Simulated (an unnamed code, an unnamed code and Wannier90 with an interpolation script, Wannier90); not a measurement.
# MgF2 (Sellaite): quasiparticle bands by Wannier interpolation, part 3 of 3

G0W0 gives levels on a mesh alone; what do the bands of MgF2 (Sellaite) look like between the points?

unnamed code; PBE, Wannier functions and G0W0, plane waves, PAW. Known limits of the many-body steps: not at the basis limit.

So far. Step 2 (PBE bands): The gap is direct, at Γ. Step 4 (Wannier functions by Wannier90 (F:2p Mg:3s) on 8×8×12): Near the gap the model misses directly solved bands by 4.6 meV r.m.s. and by 119 meV at most in the window tested. This tests the starting bands, not the corrections carried with them.

## 5. G0W0 at every point of the mesh: 4×4×6 mesh, 272 empty bands, screening to 150 eV

Now the one-shot GW correction: screening in the RPA, then the self-energy of the levels asked for.

This step: G0W0 on PBE, plane waves, PAW.

input.yaml

```yaml
crystal:
  lattice:
    - [4.625, 0.0, 0.0]
    - [0.0, 4.625, 0.0]
    - [0.0, 0.0, 3.052]
  atoms:
    - { symbol: Mg, position: [0.0, 0.0, 0.0] }
    - { symbol: Mg, position: [0.5, 0.5, 0.5] }
    - { symbol: F, position: [0.303, 0.303, 0.0] }
    - { symbol: F, position: [0.197, 0.803, 0.5] }
    - { symbol: F, position: [0.697, 0.697, 0.0] }
    - { symbol: F, position: [0.803, 0.197, 0.5] }
kpoints:
  mp_grid: { grid: [4, 4, 6] }
hamiltonian:
  xc: pbe
scf:
  occupations: { method: fixed }
gw:
  n_empty_bands: 272
  ecut_chi: 150.0
  qp_bands: [v12, c2]
  screening: { model: contour_deformation }
```

The run is started by

```sh
> dft run input.yaml --threads 8 --pin off --max-ram 18432MiB --backend cpu --events-out ev --progress --plain --runs-dir out
```

Numbers of over 12 decimals in the logs are rounded to 6 here.

The log of the run:

```text
[...]
Crystal: 6 atoms, lattice volume = 65.284 Å³
Basis set: ecut = 420 eV, 1259 PW (Γ)
Bands: 30, of which v1, the nominal top of the filled ones, is band 24 counted from 1 (23 counted from 0)
Symmetry: 16 space group operations
[...]
k-points: 24 of 96
[...]
SCF iter   1: F=—  HF=-7091.070196 eV  |F-HF|=—  |Δ(HF+E_count)|=         —  Δρ=6.93e-4  dr2=1.90e-4  ethr=1.77e-3  ⟨swp⟩=5.0  Hψ=2793  notcnv=0  defer=83
[...]
SCF iter   6: F=-7091.070335 eV  HF=-7091.070335 eV  |F-HF|=1.35e-9  |Δ(HF+E_count)|=   3.19e-7  Δρ=5.80e-6  dr2=9.53e-9  ethr=2.08e-10  ⟨swp⟩=8.3  Hψ=2678  notcnv=0
SCF 1 converged in 6 iterations: F = -7091.070335 eV  dr2 = 9.53e-9
[...]
G₀W₀ screening: q 1/24
[... further progress lines ...]
SCF converged after 6 iterations
Free energy (F): -7091.070335 eV
[...]
Internal energy: -7091.070335 eV  (E = F + TS)
E sigma→0 (E₀):  -7091.070335 eV
Fermi energy:    2.439568 eV
[...]
--- Band table (eV; the first three rows and the last of 24) ---
  k-point 0: bands = [... 20 lower, 1.7170, 2.1202, 2.1202, 2.4396, 9.5742, 14.7311, 14.7311, 16.2111, ... 2 higher]
  k-point 1: bands = [... 20 lower, 1.2334, 2.0290, 2.0290, 2.3048, 10.3702, 15.3341, 15.3341, 16.5084, ... 2 higher]
  k-point 2: bands = [... 20 lower, 0.8512, 1.7869, 1.7869, 1.9039, 12.1960, 16.0854, 16.6421, 16.6421, ... 2 higher]
  k-point 23: bands = [... 20 lower, 1.8323, 1.8323, 1.9617, 1.9617, 15.7851, 15.7851, 15.7921, 15.7921, ... 2 higher]
--- G₀W₀: contour deformation, 6 samples at zero and on the imaginary axis and 3 off it, 96 q-points, 272 empty bands' worth ---
  eigenvalues of the whole cell's RPA ε∞ on this k-mesh (on a slab, of 1 + 4πα/V) = 1.9320, 1.9320, 1.9643; static W/v taken at q = 0 is 0.514709
  `?` marks the rows in doubt; gw_qp.tsv's column doubts and the gw_qp event give each row's grounds
    ik  band        ε_KS         Σx   Σc(E_QP)       V_xc       Z   E_QP_lin       E_QP  E_QP is
     0    13     -1.6175   -28.4129     5.1570   -20.0889  0.8108    -4.8984    -4.7845  root ?
     0    14     -0.0523   -28.3305     5.2613   -19.9250  0.8126    -3.3024    -3.1963  root ?
     0    15      0.3629   -30.2029     5.1887   -22.0246  0.8162    -2.7107    -2.6267  root
     0    16      0.3629   -30.2029     5.1887   -22.0246  0.8162    -2.7107    -2.6267  root
     0    17      0.5502   -30.7082     5.1769   -22.5926  0.8168    -2.4663    -2.3885  root
     0    18      0.5775   -30.8870     5.1363   -22.8803  0.8178    -2.3645    -2.2928  root
     0    19      1.2215   -31.4030     5.1598   -23.4315  0.8180    -1.6572    -1.5903  root
     0    20      1.2215   -31.4030     5.1598   -23.4315  0.8180    -1.6572    -1.5903  root
     0    21      1.7170   -32.0390     5.1094   -24.2308  0.8198    -1.0396    -0.9817  root
     0    22      2.1202   -32.2763     5.2262   -24.3674  0.8185    -0.6202    -0.5625  root
     0    23      2.1202   -32.2763     5.2262   -24.3674  0.8185    -0.6202    -0.5625  root
     0    24      2.4396   -32.4744     5.3524   -24.4210  0.8167    -0.3212    -0.2614  root
     0    25      9.5742    -7.4917    -3.1327   -12.1034  0.8940    11.0614    11.0532  root
     0    26     14.7311    -5.7051    -3.4970   -10.8392  0.8889    16.3813    16.3681  root
     1    13     -1.4454   -28.6046     5.1494   -20.3054  0.8117    -4.7051    -4.5953  root ?
     1    14      0.1322   -28.5920     5.2615   -20.2129  0.8132    -3.0875    -2.9853  root ?
     1    15      0.3036   -30.1643     5.1373   -22.0474  0.8168    -2.7580    -2.6760  root
     1    16      0.4424   -30.2412     5.1751   -22.0938  0.8165    -2.6121    -2.5300  root
[...]
2    13     -1.0125   -29.0561     5.1322   -20.8183  0.8135    -4.2190    -4.1181  root ?
[...]
4    13     -1.3932   -28.6209     5.1458   -20.3296  0.8119    -4.6478    -4.5388  root ?
[...]
5    13     -1.2402   -28.8032     5.1381   -20.5368  0.8126    -4.4739    -4.3685  root ?
[...]
8    13     -0.8650   -29.0631     5.1468   -20.8147  0.8137    -4.0668    -3.9666  root ?
     8    14     -0.8650   -29.0631     5.1468   -20.8147  0.8137    -4.0668    -3.9666  root ?
[...]
11    13     -0.7241   -28.3959     5.0673   -20.2040  0.8147    -3.9510    -3.8487  root ?
    11    14     -0.7241   -28.3959     5.0673   -20.2040  0.8147    -3.9510    -3.8487  root ?
[...]
12    13     -1.2030   -28.7962     5.1295   -20.5448  0.8129    -4.4293    -4.3248  root ?
[...]
13    13     -1.0998   -28.9189     5.1248   -20.6839  0.8134    -4.3123    -4.2101  root ?
[...]
14    13     -0.9833   -28.8732     5.1146   -20.6456  0.8138    -4.1979    -4.0963  root ?
[...]
22    16     -0.3563   -28.5625     5.1483   -20.2945  0.8144    -3.5772    -3.4761  root ?
[...]
23    13     -1.2993   -28.4166     5.1322   -20.1169  0.8125    -4.5773    -4.4668  root ?
    23    14     -1.2993   -28.4166     5.1322   -20.1169  0.8125    -4.5773    -4.4668  root ?
    23    15     -0.5718   -28.3516     5.1564   -20.0423  0.8138    -3.8307    -3.7247  root ?
    23    16     -0.5718   -28.3516     5.1564   -20.0423  0.8138    -3.8307    -3.7247  root ?
[...]
23    22      1.8323   -31.7488     5.3812   -23.5524  0.8151    -1.0523    -0.9829  root
    23    23      1.9617   -31.9679     5.2692   -23.9432  0.8174    -0.8570    -0.7937  root
    23    24      1.9617   -31.9679     5.2692   -23.9432  0.8174    -0.8570    -0.7937  root
    23    25     15.7851    -7.2288    -3.7987   -13.0602  0.8857    17.8392    17.8177  root
    23    26     15.7851    -7.2288    -3.7987   -13.0602  0.8857    17.8392    17.8177  root
```

The job ended after 4.3 min (8 threads of Arm Neoverse V1, shared host; peak memory 1.4 GiB).

This step gave:

```
bands summed                                 : 296
RPA ε∞ on this mesh (eigenvalues)            : 1.932, 1.932, 1.964
plane waves in the screening matrix          : 267
q-points in the mesh                         : 96
G0W0 gap on the mesh                         : 11.31 eV
k of the valence top                         : 0, 0, 0
k of the conduction bottom                   : 0, 0, 0
starting gap on the mesh                     : 7.135 eV
Z at the valence top                         : 0.8167
Z at the conduction bottom                   : 0.8940
least direct G0W0 gap on the computed points : 11.31 eV
```

The gap on the mesh goes from 7.13 eV to 11.31 eV, a correction of +4.18 eV. Between the two edge states, bare exchange in place of the xc potential would open the gap by 12.67 eV, and correlation takes back 8.49 eV.

## 6. Interpolating the corrections

A script adds the corrections, carried to the Wannier functions and back, to the PBE levels, along the path and on a 13×13×18 mesh.

* G0W0 gap over the zone: 11.31 eV
* valence top at: Γ
* conduction bottom at: Γ
* starting gap over the zone: 7.135 eV
* least direct G0W0 gap: 11.31 eV
* G0W0 gap on the mesh: 11.31 eV
* valence width, start: 4.057 eV
* valence width, G0W0: 4.523 eV
* gap by a rigid shift: 11.31 eV

Levels solved directly plus the interpolated quasiparticle correction. Limits: finite bands, cutoff and mesh. Quasiparticle bands along the path, in eV, zero at the valence-band top of each set:

```
    point  band 21  band 22  band 23  band 24  band 25
        Γ    -0.72    -0.30    -0.30     0.00    11.31
  halfway    -0.90    -0.81    -0.36    -0.17    12.15
        X    -1.03    -1.03    -0.42    -0.42    14.00
  halfway    -1.14    -1.14    -0.59    -0.59    14.52
        M    -1.03    -1.03    -0.92    -0.92    15.78
  halfway    -1.21    -0.91    -0.53    -0.31    12.87
        Γ    -0.72    -0.30    -0.30     0.00    11.31
  halfway    -1.78    -0.56    -0.56    -0.37    13.14
        Z    -1.38    -1.38    -1.00    -1.00    16.46
  halfway    -1.11    -1.11    -0.89    -0.89    16.78
        R    -0.82    -0.82    -0.78    -0.78    17.42
  halfway    -0.83    -0.83    -0.65    -0.65    17.57
        A    -0.72    -0.72    -0.53    -0.53    17.99
  halfway    -1.04    -0.88    -0.82    -0.81    16.98
        Z    -1.38    -1.38    -1.00    -1.00    16.46
jump to X    -1.03    -1.03    -0.42    -0.42    14.00
  halfway    -1.00    -1.00    -0.55    -0.55    15.24
        R    -0.82    -0.82    -0.78    -0.78    17.42
jump to M    -1.03    -1.03    -0.92    -0.92    15.78
  halfway    -0.82    -0.82    -0.69    -0.69    16.71
        A    -0.72    -0.72    -0.53    -0.53    17.99
```

The same for PBE:

```
point  band 21  band 22  band 23  band 24  band 25
    Γ    -0.72    -0.32    -0.32     0.00     7.13
    X    -0.97    -0.97    -0.38    -0.38     9.54
    M    -0.94    -0.94    -0.77    -0.77    11.25
    Γ    -0.72    -0.32    -0.32     0.00     7.13
    Z    -1.15    -1.15    -0.85    -0.85    11.87
    R    -0.73    -0.73    -0.66    -0.66    12.78
    A    -0.61    -0.61    -0.48    -0.48    13.35
    Z    -1.15    -1.15    -0.85    -0.85    11.87
    X    -0.97    -0.97    -0.38    -0.38     9.54
    R    -0.73    -0.73    -0.66    -0.66    12.78
    M    -0.94    -0.94    -0.77    -0.77    11.25
    A    -0.61    -0.61    -0.48    -0.48    13.35
```

Minima of the lowest conduction band, from levels solved directly at the displaced points, plus the interpolated correction; masses are left empty at degenerate points, on flat bands and where the interpolated correction rules the curvature; G0W0 masses are rough. Conduction valleys, by row:

```
point  k (reciprocal lattice)  valleys in the zone  G0W0 level above the valence top (eV)  PBE level above the valence top (eV)  G0W0 principal masses (m_e)  PBE principal masses (m_e)
    Γ       0.000 0.000 0.000                    1                                  11.31                                 7.135            0.450 0.483 0.483           0.514 0.539 0.539
```

Second differences of levels solved directly at the displaced points, plus the interpolated correction, at the quasiparticle band edges; no spin-orbit coupling; left empty where the band is flat or the interpolated correction rules the curvature. Effective masses, by row:

```
 carrier  point  Cartesian direction  band  PBE mass (m_e)  G0W0 mass (m_e)
    hole      Γ                  100    24           2.828            2.343
    hole      Γ                  010    24           2.828            2.343
    hole      Γ                  001    24           3.363            2.766
    hole      Γ                  110    24            2.84            2.352
    hole      Γ                  111    24           2.985            2.468
electron      Γ                  100    25           0.539            0.482
electron      Γ                  010    25           0.539            0.482
electron      Γ                  001    25           0.514             0.45
electron      Γ                  110    25           0.539            0.482
electron      Γ                  111    25            0.53            0.471
```

Corrections by starting level (eV, on the run's own energy scale, so only their differences matter):

```
start  correction
-3.33       −3.09
-2.92       −3.06
-2.40       −2.98
-2.10       −3.01
-1.89       −2.94
-1.59       −2.88
-1.41       −2.82
-1.32       −2.83
-1.18       −2.80
-0.87       −2.87
-0.72       −2.70
-0.57       −2.78
-0.42       −2.76
-0.22       −2.74
 7.88       +1.57
 9.54       +1.75
11.73       +1.91
13.35       +2.03
```

## 7. Results

```
PBE gap                             : 7.13 eV
G0W0 gap over the zone              : 11.31 eV, direct
least direct G0W0 gap, in the model : 11.31 eV
GW settings                         : 4×4×6 mesh, 272 empty bands, screening to 150 eV
known limits                        : not at the basis limit
```

What this shows: The Wannier model follows the PBE bands to 5 meV r.m.s. near the gap, and misses by up to 119 meV in the window tested, so levels away from the edges are rougher. The G0W0 gap over the zone is 11.31 eV, direct, from Γ to Γ; on the mesh alone it is 11.31 eV, nearly the same. The valence width in the model goes from 4.06 eV to 4.52 eV. At the band edge the lightest electron mass is 0.51 m_e at the start and 0.45 m_e in G0W0; the G0W0 masses rest on corrections from the 4×4×6 mesh alone and are rough. Bands and cutoff are finite, so the gap is not at the basis limit. The miss can reach some tenths of an eV and take either sign; the mesh is an error of its own. Above the frozen window of the model the interpolated levels need not meet the computed ones, even at points of the mesh.

[Paths, hosts, dates, memory and timing lines, banners, echoed tables and standing remarks are left out of the program output.]

[Logs are printed without paths, hosts, clocks, repeated set-up lines and the standing remarks that a program may print on its own settings, such as how far it seeks lower states.]

[Runs of the session that timed out or met a known fault of the program may be left out.]

[Hosts, paths, dates, database ids (printed as entryN), source tags and the programs' standing remarks are cut or masked in the printed files.]
